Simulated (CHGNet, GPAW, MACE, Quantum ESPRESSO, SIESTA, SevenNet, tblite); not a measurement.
# Running Pmmn (COD entry) TiNCl, displaced supercell (72 atoms) with GPAW

Aim: run Pmmn (COD entry) TiNCl, displaced supercell (72 atoms) in GPAW and see how near its forces come to a plane-wave reference.

Program: GPAW 26.7.0. Level of theory: the method is named at each step. Results are calculated unless marked as measured.

## Step 1: Set-up

The cell holds 72 atoms: 24 Ti, 24 N and 24 Cl. Cell: a = 13.553 Å, b = 12.283 Å, c = 7.803 Å, α = 90.0°, β = 90.0°, γ = 90.0°. It derives from TiNCl (Pmmn (measured, COD)), repeated 4×3×1. Pmmn (COD entry) TiNCl (cell 3.258, 3.937, 7.803, 90, 90, 90), 4 x 3 x 1 conventional cells, biaxial (x, y) strain +4 %; every coordinate displaced by a Gaussian of 0.03 Å. Then every atom was moved at random, 0.05 Å r.m.s. a Cartesian component.

The yardstick, on the same geometry:

```
method                                           : Kohn-Sham DFT, PBE, SSSP efficiency 1.3.0 pseudopotentials, plane waves (Quantum ESPRESSO 7.5); sssp-pbe-1.3.0-efficiency, cutoffs 60/480 Ry, Γ point
r.m.s. force component                           : 0.8322 eV/Å
longest force                                    : 3.915 eV/Å
pressure                                         : -5.806 GPa
gap (highest filled to lowest empty level) : 0.6394 eV
time                                             : 19 min on 1 thread of Arm Neoverse V2, shared host
CPU time                                         : 19 min
```

## Step 2: PBE, LCAO dzp, h 0.18 Å

Method: Kohn-Sham DFT, PBE, PAW, atomic orbitals (dzp).

Contents of run.py:

```python
import numpy as np
from ase.io import read
from gpaw import GPAW, FermiDirac

atoms = read("structure.xyz")
atoms.calc = GPAW(
    mode="lcao",
    basis="dzp",
    h=0.18,
    xc="PBE",
    kpts={"size": (1, 1, 1), "gamma": True},
    occupations=FermiDirac(0.05),
    maxiter=200,
    symmetry={"point_group": False},
    txt="gpaw.txt",
)
energy = atoms.get_potential_energy(force_consistent=True)
forces = atoms.get_forces()
print(f"energy {energy:.6f} eV")
print("forces (eV/A)")
for i, (a, f) in enumerate(zip(atoms, forces)):
    print(f"{i:4d} {a.symbol:2s} {f[0]:10.5f} {f[1]:10.5f} {f[2]:10.5f}")
print(f"Fermi level {atoms.calc.get_fermi_level():.4f} eV")
for k in range(len(atoms.calc.get_ibz_k_points())):
    for s in range(atoms.calc.get_number_of_spins()):
        e = atoms.calc.get_eigenvalues(kpt=k, spin=s)
        n = np.searchsorted(e, atoms.calc.get_fermi_level())
        print(f"k {k} spin {s} levels about the Fermi level:", np.round(e[max(n - 6, 0):n], 4).tolist(), "|", np.round(e[n:n + 6], 4).tolist())
```

Contents of structure.xyz:

```xyz
72
Lattice="13.55328 0.00000 0.00000 0.00000 12.28344 0.00000 0.00000 0.00000 7.80300" Properties=species:S:1:pos:R:3 pbc="T T T"
Ti 13.48551 2.07013 0.74448
Ti 1.74377 12.26981 6.99859
N 1.70012 1.95982 7.33373
N 0.04771 12.25875 0.32094
Cl 1.70446 2.14149 2.51467
Cl 13.48863 0.01130 5.19446
Ti 0.02575 6.14025 0.80894
Ti 1.67125 4.06975 7.02668
N 1.71056 6.12526 7.44289
N 0.02616 4.05231 0.29893
Cl 1.70704 6.16923 2.53566
Cl 0.09216 4.11974 5.19305
Ti 0.05503 10.23174 0.74191
Ti 1.67451 8.19428 7.00085
N 1.75474 10.18371 7.36822
N 13.55220 8.20460 0.49018
Cl 1.70473 10.35973 2.62072
Cl 0.02968 8.25005 5.25579
Ti 3.53226 2.12626 0.82298
Ti 4.96890 12.21625 6.94592
N 5.05998 2.01227 7.50274
N 3.29290 12.26121 0.50400
Cl 5.19958 2.06018 2.50531
Cl 3.37287 12.17633 5.27779
Ti 3.34739 6.23532 0.83422
Ti 5.07625 4.03143 6.99188
N 5.06784 6.10487 7.38702
N 3.29860 4.11679 0.39101
Cl 5.01471 6.19761 2.52708
Cl 3.42139 4.12625 5.16996
Ti 3.35796 10.33197 0.86153
Ti 5.14916 8.27720 7.07802
N 5.04345 10.29365 7.43517
N 3.35552 8.18790 0.42441
Cl 5.03857 10.16258 2.63624
Cl 3.40445 8.18814 5.25197
Ti 6.61603 2.09445 0.79138
Ti 8.47473 12.23504 7.08419
N 8.46335 2.01719 7.44984
N 6.70413 12.21711 0.43658
Cl 8.59495 2.18080 2.52232
Cl 6.79141 12.28086 5.28560
Ti 6.80036 6.17697 0.69626
Ti 8.49669 4.03130 7.06515
N 8.48693 6.16309 7.32788
N 6.83587 4.16261 0.33959
Cl 8.57367 6.07158 2.58560
Cl 6.73110 4.08842 5.11175
Ti 6.77583 10.24156 0.86660
Ti 8.43000 8.21688 6.95872
N 8.43285 10.23849 7.48932
N 6.85403 8.10375 0.44235
Cl 8.54792 10.33271 2.55720
Cl 6.82435 8.13901 5.27327
Ti 10.16157 2.02689 0.76079
Ti 11.87715 0.00909 7.01154
[... 12 atom lines left out ...]
N 11.81358 10.23604 7.45631
N 10.21728 8.15068 0.32952
Cl 11.78756 10.09539 2.62368
Cl 10.19098 8.09958 5.20148
```

Launch:

```
OMP_NUM_THREADS=1 python run.py > output.txt
```

Log:

```text
energy -493.879582 eV
forces (eV/A)
   0 Ti    1.26149   -0.75605   -0.94134
   1 Ti   -1.06652    1.04729    1.63679
   2 N     0.06311    0.90323    0.32883
   3 N    -0.78890   -0.15563    0.22558
   4 Cl    0.09915   -0.06543    0.43929
   5 Cl    0.13947   -0.09681   -0.16731
   6 Ti    0.30269    0.55001   -1.49405
   7 Ti    0.71791   -0.51459    0.12701
   8 N    -1.06848    0.52849    0.09636
   9 N    -0.89198    0.83874    0.98427
  10 Cl   -0.46616   -0.08974    1.09713
  11 Cl   -0.47948    0.08725    0.05926
  12 Ti   -0.13623    0.25752   -0.34375
  13 Ti    0.82787   -0.14248    1.42103
  14 N    -0.74525    0.17954    0.66161
  15 N     0.17380   -0.52170   -0.59472
  16 Cl   -0.32753   -0.10007    0.04953
  17 Cl   -0.05807   -0.06373   -0.48984
  18 Ti   -3.21324    0.08353   -1.09762
  19 Ti    1.62584   -0.63638    2.79822
  20 N    -0.10224    0.37511   -1.48710
  21 N     1.04788    0.23513   -0.71730
  22 Cl   -0.73389    0.03612    2.42990
  23 Cl    0.01808    0.05892   -1.52719
[...]
64 Cl    0.44625   -0.07949    0.40625
  65 Cl    0.35360    0.00945    0.61611
  66 Ti   -0.85519   -1.31108    0.24353
  67 Ti   -1.35946   -0.17764    0.76091
  68 N     1.24487    0.63553   -0.46964
  69 N    -0.68662    0.62503    0.23982
  70 Cl    0.35275    0.25144   -0.37545
  71 Cl    0.06979    0.18878   -0.07826
Fermi level 3.8945 eV
k 0 spin 0 levels about the Fermi level: [2.5602, 2.6472, 2.681, 2.7592, 2.8238, 3.6003] | [4.1887, 4.7797, 4.8388, 4.8762, 4.9272, 4.935]
```

gpaw.txt:

```text
Input parameters:
  mode=LCAO(),
  basis={'default': 'dzp'},
  h=0.18,
  kpts=MonkhorstPack(size=(1, 1, 1), gamma=True),
  maxiter=200,
  occupations=Occupations(name='fermi-dirac', width=0.05, fixmagmom=False),
  symmetry=Symmetry(point_group=False),
  xc=XC(name='PBE')
Unit cell  # Å
| periodic |         x |         y |        z |   lengths |    angles |
|----------|-----------|-----------|----------|-----------|-----------|
|      yes | 13.553280 |  0.000000 | 0.000000 | 13.553280 | 90.000000 |
|      yes |  0.000000 | 12.283440 | 0.000000 | 12.283440 | 90.000000 |
|      yes |  0.000000 |  0.000000 | 7.803000 |  7.803000 | 90.000000 |
Number of symmetries: 1
Symmetry operations  # r_c * U_cc + t_c -> r_c
|   | kind |            matrix            |
|---|------|------------------------------|
| 0 |  E   |  1, 0, 0,  0, 1, 0,  0, 0, 1 |
BZ-sampling:
  Number of BZ points: 1
  Number of IBZ points: 1
  Monkhorst-Pack size: [1, 1, 1]
  Monkhorst-Pack shift: [0, 0, 0]
[... lines left out ...]
  Fermi-Dirac:
    width: 0.0500  # eV
FastPoissonSolver using
    Stencil: 6*3+1=19 point O(h^6) finite-difference Laplacian
xc functional:
  name: PBE with 2 nearest neighbor stencil
interpolation: tri-quintic # 5. degree polynomial
convergence criteria:
- Maximum [total energy] change in last 3 cyles: 0.0005 eV / valence electron
- Maximum integral of absolute [dens]ity change: 0.0001 electrons / valence electron
- Maximum integral of absolute [eigenst]ate change: 4e-08 eV^2 / valence electron
maximum number of iterations: 200
SCF iterations
|iter     |      energy | eigst |  dens |
|---------|-------------|-------|-------|
|iter:   1| -568.757861 |      c|       |
|iter:   2| -540.351339 |      c| -0.91 |
|iter:   3| -499.020670 |      c| -0.98 |
|iter:   4| -495.399376 |      c| -1.37 |
[...]
|iter:   8| -493.914065 |      c| -2.10 |
|iter:   9| -493.883360 |      c| -2.58 |
|iter:  10| -493.880616c|      c| -2.92 |
|iter:  11| -493.877860c|      c| -3.09 |
|iter:  12| -493.877709c|      c| -3.61 |
|iter:  13| -493.877686c|      c| -3.85 |
|iter:  14| -493.877670c|      c| -4.17c|
Converged in 14 steps
Energy contributions relative to reference atoms: (reference = -894256.444359)
Energy contributions:
  Kinetic:         439.270126
  Coulomb:        -535.857891
  Zero:             11.759593
  External:          0.000000
  Xc:             -409.047586
  Entropy:          -0.003823
  Spinorbit:         0.000000
  ----------------------------
  Free energy:    -493.879582
  Extrapolated:   -493.877670
dipole moment: (-118.610825, 212.144893, 6.638940)  # |e|*Ang
Fermi level: 3.895
Eigenvalues  # (at kpt = [0.000, 0.000, 0.000])
| band index |      eig [eV] | occ [0-2] |
|------------|---------------|-----------|
|          0 |       -54.156 |     2.000 |
|        ... |               |           |
|        280 |         2.485 |     2.000 |
|        281 |         2.536 |     2.000 |
[...]
|        295 |         4.985 |     0.000 |
|        ... |               |           |
|        349 |         6.230 |     0.000 |
Gap: 0.588 eV
Transition (v -> c):
  (s=0, k=0, n=287, [0.00, 0.00, 0.00]) -> (s=0, k=0, n=288, [0.00, 0.00, 0.00])
No difference between direct/indirect transitions
```

Banners, paths, timers and routine set-up lines are dropped from the logs unmarked, and long logs keep their key lines alone; longer cuts are marked.

Numbers from this run, and their distance from the reference:

| Property | Result |
| --- | --- |
| r.m.s. force component | 0.8392 eV/Å |
| r.m.s. difference of force components | 115.3 meV/Å |
| longest difference of force vectors | 412.5 meV/Å |
| force difference over r.m.s. force | 13.86 % |
| slope of forces against the reference's | 0.9989 |
| correlation of force components | 0.9905 |
| gap (highest filled to lowest empty level) | 0.5884 eV |
| gap difference | -0.051 eV |

Length of the force difference by element (eV/Å):

```tsv
element	atoms	mean	most
Cl	24	0.14	0.28
N	24	0.23	0.41
Ti	24	0.20	0.28
```

Levels nearest the highest filled one (eV from it): -1.04, -0.95, -0.92, -0.84, -0.78, 0.00, 0.59, 1.18, 1.24, 1.28, 1.33, 1.33.

A closer look about N58, picked at random: 10 atoms, nearest first, numbered in the order of the input, with positions taken from that point.

```tsv
atom	x	y	z	distance (Å)	bonds	Fx	Fy	Fz (eV/Å)
N58	0.00	0.00	0.00	0.00	4	1.31	-0.19	0.47
Ti38	-1.62	-0.05	-1.06	1.94	6	-0.87	0.47	0.56
Ti67	0.15	-1.96	0.38	2.00	6	-0.86	-1.31	0.24
Ti55	0.07	2.02	0.42	2.06	6	-0.51	0.25	-0.78
Ti56	1.78	0.00	-1.13	2.11	6	0.46	0.07	0.68
N39	-1.63	2.01	-0.70	2.68	4	-0.50	0.15	-0.08
N51	-1.66	-2.05	-0.66	2.72	4	-0.12	-0.21	-0.38
N69	1.72	-2.05	-0.69	2.77	4	1.24	0.64	-0.47
N57	1.79	2.04	-0.72	2.81	4	-0.44	-0.28	-0.20
Cl60	0.07	-0.04	-2.90	2.90	2	-0.12	0.00	-0.22
```

Atoms are counted from 1 here, from 0 in the log.

Forces lie 14 % from the reference's.

## Step 3: PBE, LCAO szp(dzp), h 0.18 Å

Method: Kohn-Sham DFT, PBE, PAW, atomic orbitals (szp(dzp)).

run.py: that of step 2 with these lines changed.

```diff
@@ -7,3 +7,3 @@
     mode="lcao",
-    basis="dzp",
+    basis="szp(dzp)",
     h=0.18,
```

structure.xyz is that of step 2.

Log:

```text
energy -486.450401 eV
forces (eV/A)
   0 Ti    1.34791   -0.78065   -0.87322
   1 Ti   -1.12582    1.00816    1.61850
   2 N     0.06241    0.94600    0.39330
   3 N    -0.78925   -0.13535    0.16956
   4 Cl    0.09977   -0.06590    0.43137
   5 Cl    0.15032   -0.10373   -0.19246
[...]
69 N    -0.74864    0.66812    0.18840
  70 Cl    0.35535    0.24622   -0.35828
  71 Cl    0.07205    0.18700   -0.08494
Fermi level 3.8602 eV
k 0 spin 0 levels about the Fermi level: [2.5562, 2.6524, 2.6757, 2.762, 2.8402, 3.6111] | [4.1092, 4.7412, 4.8008, 4.8357, 4.8792, 4.8876]
```

gpaw.txt:

```text
Input parameters:
  mode=LCAO(),
  basis={'default': 'szp(dzp)'},
  h=0.18,
  kpts=MonkhorstPack(size=(1, 1, 1), gamma=True),
  maxiter=200,
  occupations=Occupations(name='fermi-dirac', width=0.05, fixmagmom=False),
[... lines left out ...]
  Fermi-Dirac:
[... lines left out ...]
convergence criteria:
- Maximum [total energy] change in last 3 cyles: 0.0005 eV / valence electron
[... lines left out ...]
Converged in 14 steps
[... lines left out ...]
  Free energy:    -486.450401
[... lines left out ...]
Fermi level: 3.860
[... lines left out ...]
|        ... |               |           |
|        349 |         6.189 |     0.000 |
Gap: 0.498 eV
Transition (v -> c):
  (s=0, k=0, n=287, [0.00, 0.00, 0.00]) -> (s=0, k=0, n=288, [0.00, 0.00, 0.00])
No difference between direct/indirect transitions
```

Numbers from this run, and their distance from the reference:

```
r.m.s. force component                           : 0.8609 eV/Å
r.m.s. difference of force components            : 140.4 meV/Å
longest difference of force vectors              : 522.4 meV/Å
force difference over r.m.s. force               : 16.88 %
slope of forces against the reference's          : 1.021
correlation of force components                  : 0.9868
gap (highest filled to lowest empty level) : 0.4981 eV
gap difference                                   : -0.1413 eV
```

This is a coarse setting, run to see what it loses.

Against the first run (14 %), the force difference from the reference is 17 %, with 816 basis functions against 1320: the smaller basis costs accuracy.

## Step 4: All runs compared

Differences are against the plane-wave reference, forces as r.m.s. over components; share is that over the reference's r.m.s. force, slope the least-squares factor from reference forces to these. Total energies of different programs have different zeros and aren't compared.

```tsv
run	Δ force, r.m.s. (meV/Å)	share (%)	slope	Δ gap (eV)	cores	CPU time	memory (GiB)
reference	-	-	-	-	1	19 min	4.0
GPAW PBE, LCAO dzp, h 0.18 Å	115	13.9	0.999	-0.051	1	-	-
GPAW PBE, LCAO szp(dzp), h 0.18 Å (coarse)	140	16.9	1.021	-0.141	1	-	-
```

Rows marked coarse were listed beforehand as settings not expected to be converged; some can still land near the reference.

CPU time is summed over cores on a shared host, where runs went side by side, so it is rough. Memory under MPI is the largest rank's times the ranks.

A second geometry, displaced anew (every atom was moved at random, 0.04 Å r.m.s. a Cartesian component), gives an energy difference that all programs can be tested on. The reference puts it at -7.246 meV/atom.

```tsv
run	energy less the first geometry's (meV/atom)	error (meV/atom)	force share at the second geometry (%)
GPAW PBE, LCAO dzp, h 0.18 Å	-8.121	-0.875	14.5
GPAW PBE, LCAO szp(dzp), h 0.18 Å	-8.231	-0.985	17.3
```

## Step 5: Results

- nearest in forces: GPAW PBE, LCAO dzp, h 0.18 Å, 14 %

**Reading.** The PBE run in local orbitals, coarse settings apart, differs by 14 % (GPAW PBE, LCAO dzp, h 0.18 Å); basis, grid and potentials can all enter. Runs with settings chosen to be coarse differ by 17 % (GPAW PBE, LCAO szp(dzp), h 0.18 Å), their programs' other errors included. At the same functional, gaps differ from the reference's 0.639 eV by between -0.14 and -0.05 eV. These are spacings on the run's k-points, which needn't hold the band edges. The energy difference between the two geometries, -7.25 meV/atom in the reference, is met best by GPAW PBE, LCAO dzp, h 0.18 Å (-0.875) and worst by GPAW PBE, LCAO szp(dzp), h 0.18 Å (coarse) (-0.985). The reference's stress is far from hydrostatic: its diagonal is -7.7, -10.2, 0.4 GPa, compression counted positive. The reference's pressure of -5.8 GPa belongs to a cell and atoms that aren't relaxed at this level. The runs have no spin polarisation, so any moments at edges, vacancies or dangling bonds can't form. The electronic-structure runs sample only Γ, in a cell whose shortest periodic width is 8 Å.

[Also dropped from logs without a mark: logging warnings of Python, and SIESTA's first energy breakdown and zero terms.]

[Logs are printed without paths, hosts, clocks, repeated set-up lines and the standing remarks that a program may print on its own settings, such as how far it seeks lower states.]

[Hosts, paths, dates, database ids (printed as entryN), source tags and the programs' standing remarks are cut or masked in the printed files.]
